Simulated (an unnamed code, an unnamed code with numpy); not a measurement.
# Strain and the band edges of La2O3

Wanted: volume and shear deformation potentials of La2O3, with elastic constants from the same runs. The cell was relaxed beforehand at this level; its volume lies 0.3 % under that of the starting entry.

Main program and level: unnamed code; DFT PBEsol, scalar-relativistic, plane waves, PAW; PAW set soft_1.

Most raw output is cut from this account.

**1. Starting point**

It takes space group P6/mmm (No. 191, hexagonal). Conventional cell: a = 6.303 Å, b = 6.303 Å, c = 3.252 Å, α = 90.00°, β = 90.00°, γ = 120.00°. La has 6 O at 2.44 Å nearest. Nearest to O lie 4 La at 2.44 Å. Farther neighbours and most contacts between anions are not listed. That group holds within 0.01 Å; judged at 0.001 Å it is P-62m (No. 189).

**2. Tight relaxation**

The runs that follow take small differences, which need a base closer to rest than an ordinary relaxation gives.

Input file input.yaml:

```yaml
crystal:
  lattice:
    - [6.3033262666, 0.0, 0.0]
    - [-3.1516631333, 5.4588406752, 0.0]
    - [0.0, 0.0, 3.2520303024]
  atoms:
    - { symbol: La, position: [0.3333333333, 0.6666666667, 0.5] }
    - { symbol: La, position: [0.6666666667, 0.3333333333, 0.5] }
    - { symbol: O, position: [0.4997111617, 0.4997111617, 0.0] }
    - { symbol: O, position: [0.0, 0.5002888383, 0.0] }
    - { symbol: O, position: [0.5002888383, 0.0, 0.0] }
kpoints:
  mp_grid: { grid: [6, 6, 8] }
hamiltonian:
  xc: pbesol
  pseudopotentials: { kind: paw, paw: { folder: soft_1 }, xc_functional: pbe }
scf:
  occupations: { method: fixed }
output:
  forces: true
  stress: true
  eigenvalues: true
basis:
  ecutwfc: 600.0
relax:
  adjacent_minimum: "off"
  f_tol: 0.001
  max_steps: 60
  cell: { stress_tol: 0.01 }
```

The run is started by

```bash
$ dft run input.yaml --threads 4 --pin off --max-ram 16384MiB --backend cpu --events-out ev --progress --plain --runs-dir out
```

Run time: 22 s. Hardware: 4 threads of Arm Neoverse V2, shared host; peak memory 0.55 GiB; 86 s of CPU time.

Little changed from the start: no atom moved by 0.005 Å and no cell edge by 0.1 %.

This step gave:

| Quantity | Value |
| --- | --- |
| free energy | -14013.8901 eV |
| pressure | 8.80e-5 GPa |
| energy per atom | -2802.7780 eV |
| volume per atom | 22.38 Å³/atom |
| VBM k | 0, 0, -0.5 |
| CBM k | 0, 0, 0 |
| gap on the ground-state mesh | 1.392 eV |
| direct gap on the ground-state mesh | 1.943 eV |

**3. Curvature at the band edges**

Central differences along 13 directions give the curvature at each extremum. Two step lengths are used, which the caption names.

Input file input.yaml:

```yaml
crystal:
  lattice:
    - [6.3031408009, 0.0, 0.0]
    - [-3.1515704005, 5.4586800572, 0.0]
    - [0.0, 0.0, 3.2521184981]
  atoms:
    - { symbol: La, position: [0.3333333333, 0.6666666667, 0.5] }
    - { symbol: La, position: [0.6666666667, 0.3333333333, 0.5] }
    - { symbol: O, position: [0.4999999237, 0.4999999237, 0.0] }
    - { symbol: O, position: [0.0, 0.5000000763, 0.0] }
    - { symbol: O, position: [0.5000000763, 0.0, 0.0] }
kpoints:
  mp_grid: { grid: [6, 6, 8] }
hamiltonian:
  xc: pbesol
  pseudopotentials: { kind: paw, paw: { folder: soft_1 }, xc_functional: pbe }
scf:
  occupations: { method: gaussian, width: 0.01 }
  n_extra_bands: 11
output:
  eigenvalues: true
  eigenstates:
    kpoints:
      - [0.0, 0.0, 0.0]
      - [0.008025408, -0.004012704, 0.0]
      - [0.0, 0.006950207, 0.0]
      - [0.0, 0.0, 0.004140726]
      - [0.005674821, 0.002077128, 0.0]
      - [0.005674821, -0.007751949, 0.0]
      - [0.005674821, -0.00283741, 0.002927935]
      - [0.005674821, -0.00283741, -0.002927935]
      [... 151 more points cut here ...]
basis:
  ecutwfc: 600.0
checkpoint:
  read: start.run
  write: ck
  compress: false
  write_wavefunctions: false
  write_every: 100000
```

Run time: 9.3 s. Hardware: 4 threads; peak memory 0.72 GiB.

This step gave:

```
free energy                     : -14013.8902 eV
gap                             : 1.391 eV
gap on the ground-state mesh    : 1.391 eV
least direct gap at the extrema : 1.943 eV
```

Principal masses from central differences at 0.008 and 0.03 1/Å; none where several bands meet, where no mass tensor could be fitted or where the gap at the point is too small for a parabola. Band extrema:

```csv
band,point,k1,k2,k3,valleys in the zone,degeneracy,E - E_VBM (eV),direct gap there (eV),m1 (m_e),m2 (m_e),m3 (m_e),DOS mass of one valley (m_e),conductivity mass (m_e),non-parabolicity (1/eV)
conduction,Γ,0,0,0,1,1,1.391,1.943,0.444,0.685,0.685,0.593,0.58,-
valence,A,0,0,-0.5,1,1,0,4.219,0.594,0.699,0.699,0.662,0.66,-
valence,Γ,0,0,0,1,1,-0.5517,1.943,0.489,1.13,1.13,0.855,0.786,-
```

The refined gap is 1.391 eV, within a few meV of the value on the ground-state mesh. Spin–orbit coupling is left out, and with these heavy atoms it can move the edges and change the masses.

**4. Strained cell: uniform, +0.5 %**

Uniform scaling of the cell gives the volume potentials and the stiffness against it.

The cell differs from the one that the last finished run ended in (a 6.303 → 6.335 Å, b 6.303 → 6.335 Å, c 3.252 → 3.268 Å).

Input file input.yaml:

```yaml
crystal:
  lattice:
    - [6.3346565049, 0.0, 0.0]
    - [-3.1673282525, 5.4859734575, 0.0]
    - [0.0, 0.0, 3.2683790906]
  atoms:
    - { symbol: La, position: [0.3333333333, 0.6666666667, 0.5] }
    - { symbol: La, position: [0.6666666667, 0.3333333333, 0.5] }
    - { symbol: O, position: [0.4999999237, 0.4999999237, 0.0] }
    - { symbol: O, position: [0.0, 0.5000000763, 0.0] }
    - { symbol: O, position: [0.5000000763, 0.0, 0.0] }
kpoints:
  mp_grid: { grid: [3, 3, 6] }
hamiltonian:
  xc: pbesol
  pseudopotentials: { kind: paw, paw: { folder: soft_1 }, xc_functional: pbe }
scf:
  occupations: { method: gaussian, width: 0.01 }
  n_extra_bands: 7
output:
  forces: true
  stress: true
  eigenvalues: true
  eigenstates: { kpoints: [[0.0, 0.0, 0.0], [0.0, 0.0, 0.5]] }
  write_potential: true
  volumetric_format: npy
basis:
  ecutwfc: 600.0
```

Run time: 1.8 s. Hardware: 4 threads; peak memory 0.51 GiB; 6 s of CPU time.

A gap read on the k-mesh alone can miss the band edges.

From the run's Fermi level; bands 1 to 20 are filled. Levels at the listed points:

```
k1  k2   k3  band 18 (eV)  band 19 (eV)  band 20 (eV)  band 21 (eV)  band 22 (eV)  band 23 (eV)
 0   0    0        -1.772        -1.505         -1.24        0.7346         2.697         3.156
 0   0  0.5         -1.97          -1.1       -0.7346         3.475         3.547         3.561
```

The pressure is -1.45 GPa.

**5. Strained cell: uniform, -0.5 %**

The opposite sign, so that central differences cancel the even orders.

The cell differs from the one that the last finished run ended in (a 6.335 → 6.272 Å, b 6.335 → 6.272 Å, c 3.268 → 3.236 Å).

Edit input.yaml of step 4 so:

```diff
@@ -2,5 +2,5 @@
   lattice:
-    - [6.3346565049, 0.0, 0.0]
-    - [-3.1673282525, 5.4859734575, 0.0]
-    - [0.0, 0.0, 3.2683790906]
+    - [6.2716250969, 0.0, 0.0]
+    - [-3.1358125485, 5.4313866569, 0.0]
+    - [0.0, 0.0, 3.2358579057]
   atoms:
```

It took 2 s on 4 threads; peak memory 0.5 GiB.

From the run's Fermi level; bands 1 to 20 are filled. Levels at the listed points:

| k1 | k2 | k3 | band 18 (eV) | band 19 (eV) | band 20 (eV) | band 21 (eV) | band 22 (eV) | band 23 (eV) |
| --- | --- | --- | --- | --- | --- | --- | --- | --- |
| 0 | 0 | 0 | -1.813 | -1.608 | -1.254 | 0.6548 | 2.694 | 3.204 |
| 0 | 0 | 0.5 | -2.088 | -1.184 | -0.6548 | 3.571 | 3.614 | 3.654 |

The pressure is 1.56 GPa.

The run ends at a pressure of 1.56 GPa.

**6. Strained cell: along x, +0.5 %**

A stretch along x gives the potentials and stresses for that axis.

The cell differs from the one that the last finished run ended in (a 6.272 → 6.335 Å, b 6.272 → 6.311 Å, c 3.236 → 3.252 Å).

Edit input.yaml of step 5 so:

```diff
@@ -2,5 +2,5 @@
   lattice:
-    - [6.2716250969, 0.0, 0.0]
-    - [-3.1358125485, 5.4313866569, 0.0]
-    - [0.0, 0.0, 3.2358579057]
+    - [6.3346565049, 0.0, 0.0]
+    - [-3.1673282525, 5.4586800572, 0.0]
+    - [0.0, 0.0, 3.2521184981]
   atoms:
@@ -28 +28,5 @@
   ecutwfc: 600.0
+relax:
+  adjacent_minimum: "off"
+  f_tol: 0.002
+  max_steps: 30
```

Elapsed: 6.1 s, on 4 threads; peak memory 0.53 GiB.

No atom moved by 0.005 Å in the relaxation.

From the run's Fermi level; bands 1 to 20 are filled. Levels at the listed points:

```
k1  k2   k3  band 18 (eV)  band 19 (eV)  band 20 (eV)  band 21 (eV)  band 22 (eV)  band 23 (eV)
 0   0    0        -1.787        -1.546        -1.243        0.7061         2.695         3.169
 0   0  0.5        -2.007        -1.132       -0.7061          3.51         3.579         3.598
```

**7. Strained cell: along x, -0.5 %**

The cell differs from the one that the last finished run ended in (a 6.335 → 6.272 Å, b 6.311 → 6.295 Å, γ 120.1 → 119.9°).

Edit input.yaml of step 6 so:

```diff
@@ -2,4 +2,4 @@
   lattice:
-    - [6.3346565049, 0.0, 0.0]
-    - [-3.1673282525, 5.4586800572, 0.0]
+    - [6.2716250969, 0.0, 0.0]
+    - [-3.1358125485, 5.4586800572, 0.0]
     - [0.0, 0.0, 3.2521184981]
```

Wall time 6.7 s (4 threads); peak memory 0.54 GiB; 24 s of CPU time.

Hardly anything moved in the relaxation; the energy changed by under 0.2 meV an atom.

From the run's Fermi level; bands 1 to 20 are filled. Levels at the listed points:

| k1 | k2 | k3 | band 18 (eV) | band 19 (eV) | band 20 (eV) | band 21 (eV) | band 22 (eV) | band 23 (eV) |
| --- | --- | --- | --- | --- | --- | --- | --- | --- |
| 0 | 0 | 0 | -1.798 | -1.564 | -1.252 | 0.6851 | 2.698 | 3.185 |
| 0 | 0 | 0.5 | -2.033 | -1.15 | -0.6851 | 3.537 | 3.584 | 3.618 |

**8. Strained cell: along z, +0.5 %**

A stretch along z gives the potentials and stresses for that axis.

The cell differs from the one that the last finished run ended in (a 6.272 → 6.303 Å, c 3.252 → 3.268 Å; other edges change by under 0.2 %).

Edit input.yaml of step 7 so:

```diff
@@ -2,5 +2,5 @@
   lattice:
-    - [6.2716250969, 0.0, 0.0]
-    - [-3.1358125485, 5.4586800572, 0.0]
-    - [0.0, 0.0, 3.2521184981]
+    - [6.3031408009, 0.0, 0.0]
+    - [-3.1515704005, 5.4586800572, 0.0]
+    - [0.0, 0.0, 3.2683790906]
   atoms:
@@ -28,5 +28 @@
   ecutwfc: 600.0
-relax:
-  adjacent_minimum: "off"
-  f_tol: 0.002
-  max_steps: 30
```

Elapsed: 1.9 s, on 4 threads; peak memory 0.5 GiB.

From the run's Fermi level; bands 1 to 20 are filled. Levels at the listed points:

```
k1  k2   k3  band 18 (eV)  band 19 (eV)  band 20 (eV)  band 21 (eV)  band 22 (eV)  band 23 (eV)
 0   0    0        -1.783        -1.522        -1.248        0.7146         2.701         3.174
 0   0  0.5        -1.995        -1.117       -0.7146         3.503         3.553         3.581
```

At this level the gap is 1.43 eV on the k-mesh of the self-consistent run, which can miss the band edges.

**9. Strained cell: along z, -0.5 %**

The same strain reversed: the difference of the two runs gives the linear term.

The cell differs from the one that the last finished run ended in (c 3.268 → 3.236 Å).

Edit input.yaml of step 8 so:

```diff
@@ -4,3 +4,3 @@
     - [-3.1515704005, 5.4586800572, 0.0]
-    - [0.0, 0.0, 3.2683790906]
+    - [0.0, 0.0, 3.2358579057]
   atoms:
```

Run time: 2 s. Hardware: 4 threads; peak memory 0.5 GiB.

From the run's Fermi level; bands 1 to 20 are filled. Levels at the listed points:

```
k1  k2   k3  band 18 (eV)  band 19 (eV)  band 20 (eV)  band 21 (eV)  band 22 (eV)  band 23 (eV)
 0   0    0        -1.801        -1.589        -1.246        0.6767         2.692         3.188
 0   0  0.5        -2.061        -1.165       -0.6767         3.544          3.61         3.635
```

The run ends at a pressure of 0.68 GPa.

**10. Deformation potentials**

Levels of different cells share no zero. Differences between bands need none; single edges are taken against the potential at the nuclei.

This step: DFT PBEsol, scalar-relativistic, plane waves, PAW; PAW set soft_1 (unnamed code with numpy post-processing).

Numbers from this step:

* modulus for uniform scaling (Voigt): 100.2 GPa
* conduction volume potential: 3.242 eV, from the electrostatic potential at the nuclei
* valence volume potential: -2.082 eV, from the electrostatic potential at the nuclei
* longitudinal constants: 115.5, 115.5, 286.1 GPa, along x, y and z of the run's Cartesian frame, ions relaxed
* effective acoustic potentials: 3.67, 2.46 eV, electrons and holes, as the scattering model takes them: the volume part, with a shear part where a uniaxial potential or b and d were obtained; below cubic symmetry the r.m.s. over the strain directions that were run, each counted once
* bulk modulus: 90.7 GPa
* volume deformation potential of the gap: 5.324 eV, dE_gap/dlnV
* pressure coefficient of the gap: -51.6 meV/GPa

Central differences at +-0.005; hydro per unit volume strain; mean over a degenerate set; potential at the nuclei: smooth potential under a Gaussian of 0.2 Å, mean over atoms; neither reference gives absolute potentials. Deformation, by row:

| strain | band | point | kx (Å⁻¹) | ky (Å⁻¹) | kz (Å⁻¹) | dE/d(strain), from the electrostatic potential at the nuclei (eV) | the same from the deepest semicore band (eV) | lowest branch less the mean (eV) | highest branch less the mean (eV) |
| --- | --- | --- | --- | --- | --- | --- | --- | --- | --- |
| hydro | conduction | Γ | 0 | 0 | 0 | 3.242 | - | - | - |
| hydro | valence | A | 0 | 0 | -0.966 | -2.082 | - | - | - |
| xx | conduction | Γ | 0 | 0 | 0 | 2.62 | - | - | - |
| xx | valence | A | 0 | 0 | -0.966 | -1.565 | - | - | - |
| zz | conduction | Γ | 0 | 0 | 0 | 4.484 | - | - | - |
| zz | valence | A | 0 | 0 | -0.966 | -3.114 | - | - | - |

One per cent more volume, by uniform scaling, moves the gap of 1.39 eV by +53 meV.

**11. Results**

```yaml
modulus_for_uniform_scaling_voigt: 100.2 GPa
conduction_volume_potential: 3.242 eV, from the electrostatic potential at the nuclei
valence_volume_potential: -2.082 eV, from the electrostatic potential at the nuclei
longitudinal_constants: 115.5, 115.5, 286.1 GPa, along x, y and z of the run's Cartesian frame, ions relaxed
effective_acoustic_potentials: 3.67, 2.46 eV, electrons and holes, as the scattering model takes them: the volume part, with a shear part where a uniaxial potential or b and d were obtained; below cubic symmetry the r.m.s. over the strain directions that were run, each counted once
bulk_modulus: 90.7 GPa
volume_deformation_potential_of_the_gap: 5.324 eV, dE_gap/dlnV
pressure_coefficient_of_the_gap: -51.6 meV/GPa
```

**Reading.** The gap changes by 5.32 eV per unit of uniform volume strain, and by -52 meV per GPa of hydrostatic pressure. Uniform shrinking of the cell narrows the gap. Pressure strains the axes unevenly, so the pressure coefficient follows from the strain along each axis and is not the volume potential over the bulk modulus. Differences between bands need no reference. Shifts of a single edge depend on the reference, and the one used here is not absolute. Spin–orbit coupling is left out, which can shift and split bands of the heavier elements. The PAW files were made for PBE, whichever functional acts on the valence electrons. Below cubic symmetry pressure strains the axes unequally, so the pressure coefficient is built from the potentials along the axes and differs from −a/B. The relaxation ended in space group P6/mmm.

[Launcher and loader lines and one remark on files are left out of these logs.]

[Logs are printed without paths, hosts, clocks, repeated set-up lines and the standing remarks that a program may print on its own settings, such as how far it seeks lower states.]

[Hosts, paths, dates, database ids (printed as entryN), source tags and the programs' standing remarks are cut or masked in the printed files.]
